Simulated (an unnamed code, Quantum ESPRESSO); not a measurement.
# LaHg (Pm-3m): faulty phonon inputs

Wanted: the program's answer to mistakes in the inputs for LaHg (Pm-3m).

Program: Quantum ESPRESSO 7.5. Level of theory: DFT LDA, scalar-relativistic, plane waves, JTH PAW pseudopotentials. Results are calculated unless marked as measured.

Most raw output is cut from this account.

## (1) The starting structure

Symmetry: Pm-3m, No. 221, cubic system. Conventional cell: a = 3.802 Å, b = 3.802 Å, c = 3.802 Å, α = 90.00°, β = 90.00°, γ = 90.00°. La has 8 Hg at 3.29 Å nearest. Hg has 8 La at 3.29 Å nearest. Farther neighbours are not listed.

Coordinates:

```cif
data_structure
_symmetry_space_group_name_H-M 'P 1'
_symmetry_Int_Tables_number 1
_cell_length_a 3.8016
_cell_length_b 3.8016
_cell_length_c 3.8016
_cell_angle_alpha 90.000
_cell_angle_beta 90.000
_cell_angle_gamma 90.000
_cell_volume 54.94
loop_
_atom_site_label
_atom_site_type_symbol
_atom_site_fract_x
_atom_site_fract_y
_atom_site_fract_z
_atom_site_occupancy
La1 La 0.50000 0.50000 0.50000 1
Hg2 Hg 0.00000 0.00000 0.00000 1
```

## (2) Ground state

Perturbation theory inherits every error of the wavefunctions, so the threshold is set near the limit of the arithmetic. Occupations are smeared.

File scf.in:

```
 &control
    calculation='scf',
    prefix='x',
    outdir='./tmp',
    pseudo_dir='./pseudo',
    tprnfor=.true.,
    tstress=.true.,
 /
 &system
    ibrav=0,
    nat=2,
    ntyp=2,
    ecutwfc=40.0,
    ecutrho=200.0,
    occupations='smearing',
    smearing='mv',
    degauss=0.02,
 /
 &electrons
    conv_thr=1.0d-12,
    mixing_beta=0.7,
    electron_maxstep=100,
 /
ATOMIC_SPECIES
 La    138.9055  La.upf
 Hg    200.5920  Hg.upf
CELL_PARAMETERS angstrom
     3.801569880    0.000000000    0.000000000
     0.000000000    3.801569880    0.000000000
     0.000000000    0.000000000    3.801569880
ATOMIC_POSITIONS crystal
 La     0.500000000   0.500000000   0.500000000
 Hg     0.000000000   0.000000000   0.000000000
K_POINTS automatic
 8 8 8 0 0 0
```

Run with:

```bash
> OMP_NUM_THREADS=1 mpirun -n 4 pw.x -nk 4 -in scf.in > scf.out
```

The job ended after 21 s (4 MPI ranks of Arm Neoverse N1, shared host; 82 s of CPU time).

Read from the output:

```
volume per atom   : 27.47 Å³
pressure          : 0.002 GPa
gap on the k-mesh : 0 eV
```

The cell stands at 0.002 GPa, close enough for phonons.

## (3) Linear response at Γ

At q = 0 one unit cell holds all displacements; symmetry groups them into irreducible representations that are solved one by one. With smeared occupations no response to a homogeneous field can be asked.

File ph.in:

```
phonons
 &inputph
    prefix='x',
    outdir='./tmp',
    fildyn='g.dyn',
    tr2_ph=1.0d-18,
    alpha_mix(1)=0.4,
    nmix_ph=8,
 /
0.000000000 0.000000000 0.000000000
```

Run with:

```bash
> OMP_NUM_THREADS=1 mpirun -n 4 ph.x -nk 4 -in ph.in > ph.out
```

The job ended after 3.6 min (4 MPI ranks; 14 min of CPU time).

Numbers from this step:

```yaml
largest_acoustic_frequency_at_the_zone_centre_before_the_sum_rule: -0.61 cm⁻¹
highest_optical_zone_centre_mode_no_lo_to_term: 84.53 cm⁻¹
lowest_optical_zone_centre_mode: 84.53 cm⁻¹
```

Optical modes; normalised displacements of the dynamical-matrix file. Modes at Γ, with each element's share of the kinetic energy:

```
mode  frequency (cm⁻¹)  symmetry  La %  Hg %
   1              84.5       T1u    59    41
   2              84.5       T1u    59    41
   3              84.5       T1u    59    41
```

Displacements in mode 1 (84.5 cm⁻¹), the largest set to 1:
```
La1  0.00  0.00 -1.00
Hg2  0.00  0.00  0.69
```

The acoustic modes at Γ come out as far as 0.6 cm⁻¹ from zero, where they should vanish, a small numerical error.

## (4) Zone-centre response: a field response of a metal

It starts from a fresh copy of the ground state of step 2.

Edit ph.in of step 3 so:

```diff
@@ -4,4 +4,5 @@
     outdir='./tmp',
-    fildyn='g.dyn',
+    fildyn='b.dyn',
     tr2_ph=1.0d-18,
+    epsil=.true.,
     alpha_mix(1)=0.4,
```

Elapsed: 2.2 s, on 4 MPI ranks.

The program refused the input: “Error in routine phq_readin (1): no elec. field with metals”.

The fault: a field response of a metal.

A metal screens a static field, so ε∞ and Born charges aren't defined; the key has to go.

## (5) Outcome

```json
{"A field response of a metal (ph.x)": "refused: Error in routine phq_readin (1): no elec. field with metals"}
```

**Reading.** An error message ends the chain for a field response of a metal.

[Host names and launcher messages were left out of these logs when they were recorded.]

[Logs are printed without paths, hosts, clocks, repeated set-up lines and the standing remarks that a program may print on its own settings, such as how far it seeks lower states.]

[Hosts, paths, dates, database ids (printed as entryN), source tags and the programs' standing remarks are cut or masked in the printed files.]
